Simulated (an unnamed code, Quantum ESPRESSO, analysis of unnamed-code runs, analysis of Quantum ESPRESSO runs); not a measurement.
# Reproducing a measured charge-transition level: Mn on a Ga site in GaAs (Quantum ESPRESSO), part 3 of 4

Subject: Mn on a Ga site in GaAs. Wanted: its charge-transition level, in one set-up (QE: PBE, GBRV 1.5 PBE, 32-site cell, PBE lattice, k: the single point 1/4 1/4 1/4 then 2x2x2 shifted, start relaxed with the unnamed code). The model is a cell of 32 host atoms with 1 Ga taken out and 1 Mn put in. The level is the Fermi energy at which two charge states have equal formation energy, after a correction for the images of the charge. Other potentials or another program check that the number doesn't hang on one set of files.

Quantum ESPRESSO 7.5; QE: PBE, GBRV 1.5 PBE, 32-site cell, PBE lattice, k: the single point 1/4 1/4 1/4 then 2x2x2 shifted, start relaxed with the unnamed code.

So far: Starting point; Relaxation, charge 0; Single point, charge 0.

## (4) Relaxation, charge −1

Level of this step: Quantum ESPRESSO plane-wave DFT, PBE, GBRV 1.5 PBE potentials; relaxation of all atoms of a defect supercell (Quantum ESPRESSO).

The input, pw.in:

```
&CONTROL
  calculation = 'relax'
  prefix = 'pwscf'
  outdir = './tmp'
  pseudo_dir = './pseudo'
  tprnfor = .true.
  disk_io = 'low'
  nstep = 70
  forc_conv_thr = 0.00078
  etot_conv_thr = 0.0001
/
&SYSTEM
  ibrav = 0
  nat = 32
  ntyp = 3
  ecutwfc = 45
  ecutrho = 360
  nbnd = 197
  occupations = 'smearing'
  smearing = 'fd'
  degauss = 0.00073499
  nspin = 2
  starting_magnetization(1) = 0.0263
  starting_magnetization(2) = 0.0333
  starting_magnetization(3) = 0.1
  tot_magnetization = 5
  tot_charge = -1
  nosym = .true.
/
&ELECTRONS
  conv_thr = 3d-08
  electron_maxstep = 100
  mixing_beta = 0.3
/
&IONS
  ion_dynamics = 'bfgs'
/
ATOMIC_SPECIES
Ga    69.7230 ga_pbe_v1.4.uspp.F.UPF
Mn    54.9380 mn_pbe_v1.5.uspp.F.UPF
As    74.9216 as_pbe_v1.uspp.F.UPF
CELL_PARAMETERS angstrom
  -5.7369015769    5.7369015769   -5.7369015769
   5.7369015769    5.7369015769    5.7369015769
   5.7369015769   -5.7369015769   -5.7369015769
ATOMIC_POSITIONS crystal
Ga     0.0035193343   -0.0004337888    0.0036055527
Ga     0.0036475575    0.2527621245    0.7507004019
[... 1 atom line left out ...]
Ga    -0.0026741821    0.7461075390    0.2505000356
[... 2 atom lines left out ...]
Mn     0.2503125568    0.4992446042    0.2504615556
Ga     0.2503542077    0.7462049182   -0.0023130406
Ga     0.5032688239   -0.0008754492    0.5035061880
[... 1 atom line left out ...]
Ga     0.4969412758    0.4993167397   -0.0026586484
[... 2 atom lines left out ...]
Ga     0.7505904030    0.2528229312    0.0037746330
[... 1 atom line left out ...]
Ga     0.7498296299    0.7523339147    0.5034105537
[... 2 atom lines left out ...]
As     0.0004283649    0.4994300437    0.2505278884
[... 2 atom lines left out ...]
As     0.2502229150    0.2492413333    0.2503083293
As     0.2503284816    0.4994035923    0.0005325844
[... 4 atom lines left out ...]
As     0.5001321806    0.7493861543    0.5004395307
[... 3 atom lines left out ...]
As     0.7482480259    0.7492373115    0.2503928951
K_POINTS crystal
1
0.25 0.25 0.25 1.0
```

Run with:

```console
$ OMP_NUM_THREADS=1 mpirun -n 8 pw.x -in pw.in > pw.out
```

Output:

```text
[banner, memory and clock lines left out]
          URL

     one sub-group per band group will be used

     bravais-lattice index     =            0
     lattice parameter (alat)  =      18.7775  a.u.
     unit-cell volume          =    5096.6967 (a.u.)^3
     number of atoms/cell      =           32
     number of atomic types    =            3
     number of electrons       =       381.00 (up: 193.00, down: 188.00)
     number of Kohn-Sham states=          197
     kinetic-energy cutoff     =      45.0000  Ry
     charge density cutoff     =     360.0000  Ry
     scf convergence threshold =      3.0E-08
     mixing beta               =       0.3000
     number of iterations used =            8  plain     mixing
     energy convergence thresh.=      1.0E-04
     force convergence thresh. =      7.8E-04
     Exchange-correlation= SLA  PW   PBE  PBE
                           (   1   4   3   4   0   0   0)
     nstep                     =           70

     celldm(1)=  18.777462  celldm(2)=   0.000000  celldm(3)=   0.000000
     celldm(4)=   0.000000  celldm(5)=   0.000000  celldm(6)=   0.000000

     crystal axes: (cart. coord. in units of alat)
               a(1) = (  -0.577350   0.577350  -0.577350 )
               a(2) = (   0.577350   0.577350   0.577350 )
               a(3) = (   0.577350  -0.577350  -0.577350 )

     reciprocal axes: (cart. coord. in units 2 pi/alat)
               b(1) = (  0.000000  0.866025 -0.866025 )
               b(2) = (  0.866025  0.866025 -0.000000 )
               b(3) = (  0.866025  0.000000 -0.866025 )

     PseudoPot. # 1 for Ga read from file:
     ga_pbe_v1.4.uspp.F.UPF
     Pseudo is Ultrasoft + core correction, Zval = 19.0
     Generated by new atomic code, or converted to UPF format
     Using radial grid of  871 points,  6 beta functions with:
                l(1) =   0
                l(2) =   0
                l(3) =   1
                l(4) =   1
                l(5) =   2
                l(6) =   2
     Q(r) pseudized with  8 coefficients,  rinner =    1.250   1.250   1.250
                                                       1.250   1.250

     PseudoPot. # 2 for Mn read from file:
     mn_pbe_v1.5.uspp.F.UPF
     Pseudo is Ultrasoft + core correction, Zval = 15.0
     Generated by new atomic code, or converted to UPF format
     Using radial grid of  859 points,  6 beta functions with:
                l(1) =   0
                l(2) =   0
                l(3) =   1
                l(4) =   1
                l(5) =   2
                l(6) =   2
     Q(r) pseudized with  8 coefficients,  rinner =    0.950   0.950   0.950
                                                       0.950   0.950

     PseudoPot. # 3 for As read from file:
     as_pbe_v1.uspp.F.UPF
     Pseudo is Ultrasoft + core correction, Zval =  5.0
     Generated by new atomic code, or converted to UPF format
     Using radial grid of  875 points,  6 beta functions with:
                l(1) =   0
                l(2) =   0
                l(3) =   1
                l(4) =   1
                l(5) =   2
                l(6) =   2
     Q(r) pseudized with  8 coefficients,  rinner =    1.300   1.300   1.300
                                                       1.300   1.300

     atomic species   valence    mass     pseudopotential
     Ga               19.00    69.72300     Ga( 1.00)
     Mn               15.00    54.93800     Mn( 1.00)
     As                5.00    74.92160     As( 1.00)

     Starting magnetic structure
     atomic species   magnetization
     Ga              0.026
     Mn              0.033
     As              0.100

     No symmetry found

   Cartesian axes

     site n.     atom                  positions (alat units)
         1        Ga     tau(   1) = (  -0.0002007  -0.0003002  -0.0043640  )
         2        Ga     tau(   2) = (   0.5772434  -0.2853789  -0.2895907  )
         3        Ga     tau(   3) = (   0.5768779  -0.0003768   0.0028276  )
         4        Ga     tau(   4) = (   0.5769356   0.2845952   0.2876831  )
         5        Ga     tau(   5) = (   0.2883092  -0.2892901  -0.5780933  )
         6        Ga     tau(   6) = (   0.2848299  -0.0001442  -0.2892780  )
         7        Mn     tau(   7) = (   0.2883250   0.2881530  -0.0008831  )
         8        Ga     tau(   8) = (   0.2849441   0.5766991   0.2876150  )
         9        Ga     tau(   9) = (  -0.0003684  -0.0006425  -0.5817673  )
        10        Ga     tau(  10) = (  -0.0000571   0.2846403  -0.2892749  )
        11        Ga     tau(  11) = (  -0.0001635   0.5767248   0.0029064  )
        12        Ga     tau(  12) = (   0.5771025   0.2919432  -0.2892529  )
        13        Ga     tau(  13) = (  -0.2890274   0.2881021  -0.5780803  )
        14        Ga     tau(  14) = (  -0.2852069   0.5771417  -0.2895655  )
        15        Ga     tau(  15) = (   0.2883901   0.2881981  -0.5781925  )
        16        Ga     tau(  16) = (   0.2920901   0.5766303  -0.2891984  )
        17        As     tau(  17) = (   0.4338853  -0.4323494  -0.4348034  )
        18        As     tau(  18) = (   0.4315149  -0.1436797  -0.1439456  )
        19        As     tau(  19) = (   0.4327411   0.1439510   0.1434564  )
        20        As     tau(  20) = (   0.4316468   0.4313750   0.4310853  )
        21        As     tau(  21) = (   0.1429958  -0.1458903  -0.4348798  )
        22        As     tau(  22) = (   0.1439489   0.1438502  -0.1450823  )
        23        As     tau(  23) = (   0.1441111   0.4325505   0.1434961  )
        24        As     tau(  24) = (   0.7202979   0.1448549  -0.1440656  )
        25        As     tau(  25) = (  -0.1456145   0.1427805  -0.4349448  )
        26        As     tau(  26) = (  -0.1435130   0.4313321  -0.1439227  )
        27        As     tau(  27) = (   0.4317016   0.1451156  -0.4326244  )
        28        As     tau(  28) = (   0.4328357   0.4324808  -0.1450220  )
        29        As     tau(  29) = (  -0.4321033   0.4338092  -0.4349394  )
        30        As     tau(  30) = (   0.1451545   0.1450350  -0.7236345  )
        31        As     tau(  31) = (   0.1452328   0.4314340  -0.4326523  )
        32        As     tau(  32) = (   0.1451356   0.7200092  -0.1439932  )

     number of k points=     1  Fermi-Dirac smearing, width (Ry)=  0.0007
                       cart. coord. in units 2pi/alat
        k(    1) = (   0.4330127   0.4330127  -0.4330127), wk =   1.0000000

     Dense  grid:   588361 G-vectors     FFT dimensions: ( 120, 120, 120)

     Smooth grid:   207819 G-vectors     FFT dimensions: (  81,  81,  81)

     Generating pointlists ...
[...]
atom   9 (R=0.102)  charge= 17.0465  magn=  0.0081
     atom  10 (R=0.102)  charge= 17.0465  magn=  0.0081
     atom  11 (R=0.102)  charge= 17.0464  magn=  0.0081
     atom  12 (R=0.102)  charge= 17.0464  magn=  0.0081
     atom  13 (R=0.102)  charge= 17.0547  magn=  0.0019
     atom  14 (R=0.102)  charge= 17.0461  magn=  0.0081
     atom  15 (R=0.102)  charge= 17.0548  magn=  0.0019
     atom  16 (R=0.102)  charge= 17.0463  magn=  0.0081
[...]
atom  25 (R=0.102)  charge=  2.7528  magn=  0.0103
     atom  26 (R=0.102)  charge=  2.7525  magn=  0.0103
     atom  27 (R=0.102)  charge=  2.7525  magn=  0.0103
     atom  28 (R=0.102)  charge=  2.7755  magn=  0.0080
     atom  29 (R=0.102)  charge=  2.7527  magn=  0.0103
     atom  30 (R=0.102)  charge=  2.7527  magn=  0.0103
     atom  31 (R=0.102)  charge=  2.7526  magn=  0.0103
     atom  32 (R=0.102)  charge=  2.7526  magn=  0.0103

     End of self-consistent calculation

 ------ SPIN UP ------------

          k = 0.4330 0.4330-0.4330 ( 25972 PWs)   bands (ev):

   -87.5642 -87.5640 -87.5638 -87.5637 -87.5633 -87.5632 -87.5597 -87.5594
   -87.5590 -87.5516 -87.5514 -87.5514 -87.5512 -87.5512 -87.5512 -87.5511
   -87.5511 -87.5510 -87.5510 -87.5509 -87.5506 -87.5483 -87.5481 -87.5480
   -87.5480 -87.5479 -87.5479 -87.5479 -87.5479 -87.5478 -87.5475 -87.5475
   -87.5472 -87.5426 -87.5423 -87.5422 -87.5422 -87.5421 -87.5420 -87.5420
   -87.5420 -87.5419 -87.5418 -87.5417 -87.5415 -74.1007 -42.8460 -42.8457
   -42.8451  -8.0372  -8.0371  -8.0370  -8.0369  -8.0368  -8.0364  -8.0361
    -8.0360  -8.0359  -8.0147  -8.0145  -8.0144  -7.9969  -7.9853  -7.9853
    -7.9852  -7.9508  -7.9507  -7.9507  -7.9506  -7.9504  -7.9439  -7.9439
    -7.9438  -7.9383  -7.9349  -7.9348  -7.9348  -7.9337  -7.9335  -7.9334
    -7.9330  -7.9329  -7.9284  -7.9283  -7.9283  -7.9280  -7.9280  -7.9278
    -7.9259  -7.9258  -7.9238  -7.9238  -7.9236  -7.9235  -7.9079  -7.9077
    -7.9073  -7.9046  -7.9044  -7.9041  -7.8947  -7.8946  -7.8944  -7.8942
    -7.8937  -7.8936  -7.8922  -7.8921  -7.8919  -7.8914  -7.8912  -7.8911
    -7.8829  -7.8826  -7.8825  -7.8823  -7.8816  -7.8815  -7.8814  -7.8813
    -7.8811  -7.8808  -7.8807  -7.8805  -5.0271  -5.0268  -5.0261  -4.8407
[...]
6.8338   8.0838   8.0840   8.0843   8.3409

 ------ SPIN DOWN ----------

          k = 0.4330 0.4330-0.4330 ( 25972 PWs)   bands (ev):

[...]
-3.7594  -3.7593  -3.7589  -3.7572  -3.7563  -3.7455  -3.7452  -3.7447
    -3.6285  -3.6281  -3.6276  -3.4003   0.6232   0.6235   0.6245   0.6283
     0.6289   0.6329   0.6333   0.6338   0.6964   0.6967   0.6970   1.9825
     2.6963   2.6966   2.6969   3.3504   3.6553   3.6555   3.6778   3.6780
     3.6784   3.6830   3.6832   3.6834   3.8890   3.8893   3.8897   4.3816
     4.7971   4.7980   4.8275   4.8280   4.8282   4.8294   4.8603   4.8607
     4.8610   5.0729   5.0733   5.0736   6.0354   6.0358   6.0360   6.1097
     6.1104   6.1257   6.1261   6.1262   8.0594   8.0597   8.0919   8.0923
     8.0927   8.3922   8.5538   8.5545   8.5549

     the spin up/dw Fermi energies are     7.1499    7.1499 ev

!    total energy              =   -7085.76035855 Ry
     estimated scf accuracy    <       0.00000001 Ry
     smearing contrib. (-TS)   =      -0.00000000 Ry
     internal energy E=F+TS    =   -7085.76035855 Ry

     The total energy is F=E-TS. E is the sum of the following terms:
     one-electron contribution =   -6343.49031336 Ry
     hartree contribution      =    3290.71396721 Ry
     xc contribution           =   -1260.79629613 Ry
     ewald contribution        =   -2772.18771626 Ry

     total magnetization       =     5.00 Bohr mag/cell
     absolute magnetization    =     5.08 Bohr mag/cell

     convergence has been achieved in  21 iterations

     negative rho (up, down):  0.000E+00 1.691E-04

     Forces acting on atoms (cartesian axes, Ry/au):

     atom    1 type  1   force =    -0.00005578   -0.00002970    0.00009141
     atom    2 type  1   force =     0.00001708   -0.00010136   -0.00002042
     atom    3 type  1   force =     0.00008434    0.00006792   -0.00004058
     atom    4 type  1   force =     0.00004465   -0.00000836    0.00004594
     atom    5 type  1   force =     0.00008439    0.00008408   -0.00002199
     atom    6 type  1   force =     0.00002434   -0.00012852   -0.00005017
     atom    7 type  2   force =     0.00004682    0.00008868    0.00008997
     atom    8 type  1   force =    -0.00010378   -0.00004254    0.00015152
     atom    9 type  1   force =     0.00009915    0.00004285    0.00016112
     atom   10 type  1   force =    -0.00005007    0.00008148   -0.00002921
     atom   11 type  1   force =    -0.00006561   -0.00007987   -0.00016769
     atom   12 type  1   force =    -0.00015159   -0.00014762   -0.00011181
     atom   13 type  1   force =     0.00002646    0.00015351   -0.00008592
     atom   14 type  1   force =    -0.00010554   -0.00008301   -0.00003536
     atom   15 type  1   force =     0.00001584   -0.00002060    0.00017125
     atom   16 type  1   force =    -0.00006842    0.00005384   -0.00007377
[...]
atom   25 type  3   force =    -0.00010441   -0.00008909   -0.00002243
     atom   26 type  3   force =     0.00002982    0.00013988    0.00001005
     atom   27 type  3   force =    -0.00012032    0.00006399    0.00006328
     atom   28 type  3   force =    -0.00008953    0.00003132   -0.00012583
     atom   29 type  3   force =     0.00011593   -0.00007492    0.00008594
     atom   30 type  3   force =     0.00011601   -0.00001321   -0.00005222
     atom   31 type  3   force =     0.00003788   -0.00003090    0.00002833
     atom   32 type  3   force =     0.00006126    0.00000574   -0.00001060

     Total force =     0.000800     Total SCF correction =     0.000740
     SCF correction compared to forces is large: reduce conv_thr to get better values

     BFGS Geometry Optimization
     Energy error            =      6.4E-07 Ry
     Gradient error          =      1.7E-04 Ry/Bohr

     bfgs converged in   1 scf cycles and   0 bfgs steps
     (criteria: energy <  1.0E-04 Ry, force <  7.8E-04 Ry/Bohr)

     End of BFGS Geometry Optimization

     Final energy             =   -7085.7603585478 Ry
Begin final coordinates

ATOMIC_POSITIONS (crystal)
Ga               0.0035193343       -0.0004337888        0.0036055527
Ga               0.0036475575        0.2527621245        0.7507004019
Ga              -0.0027750877        0.4992645768        0.4971421158
Ga              -0.0026741821        0.7461075390        0.2505000356
Ga               0.2501108680       -0.0008495057        0.7503265291
Ga               0.2503972330        0.2465450443        0.4971920423
Mn               0.2503125568        0.4992446042        0.2504615556
Ga               0.2503542077        0.7462049182       -0.0023130406
Ga               0.5032688239       -0.0008754492        0.5035061880
Ga               0.4970251411        0.2464562913        0.2504699979
Ga               0.4969412758        0.4993167397       -0.0026586484
Ga               0.5033306223        0.7526156911        0.7502858372
Ga               0.7501359555       -0.0008013203        0.2503271111
Ga               0.7505904030        0.2528229312        0.0037746330
Ga               0.7503162680        0.4993400242        0.7504825402
Ga               0.7498296299        0.7523339147        0.5034105537
[...]
As               0.5003248163       -0.0024543004        0.2505673529
As               0.4981853401        0.2492586771        0.0003548327
As               0.5003375794        0.4995383545        0.7485282626
As               0.5001321806        0.7493861543        0.5004395307
As               0.7523583910        0.0014773476        0.0024561655
As               0.7522898214        0.2513114733        0.7523932964
As               0.7483207123        0.4994080922        0.5004631667
As               0.7482480259        0.7492373115        0.2503928951
End final coordinates
```

Hardware: 8 MPI ranks of Arm Neoverse V2, shared host.

No atom moved by 0.005 Å in the relaxation.

Neighbours of Mn7 at the end:

```
atom  distance (Å)
As22         2.483
As19         2.484
As28         2.484
As23         2.484
 Ga6         4.052
Ga10         4.053
Ga16         4.053
 Ga1         4.054
Ga14         4.055
 Ga8         4.055
Ga11         4.055
 Ga2         4.055
 Ga3         4.055
Ga12         4.055
 Ga4         4.056
 Ga9         4.056
```

Numbers from this step:

```
total moment                          : 5.000 μB
integral of the absolute spin density : 5.081 μB
```

(Part 3 of 4 ends here.)

[Logs are printed without paths, hosts, clocks, repeated set-up lines and the standing remarks that a program may print on its own settings, such as how far it seeks lower states.]

[Hosts, paths, dates, database ids (printed as entryN), source tags and the programs' standing remarks are cut or masked in the printed files.]

[For some hosts the program warned that the k-mesh of the response run may be too coarse for force constants and the static dielectric constant; such warnings are not shown here.]
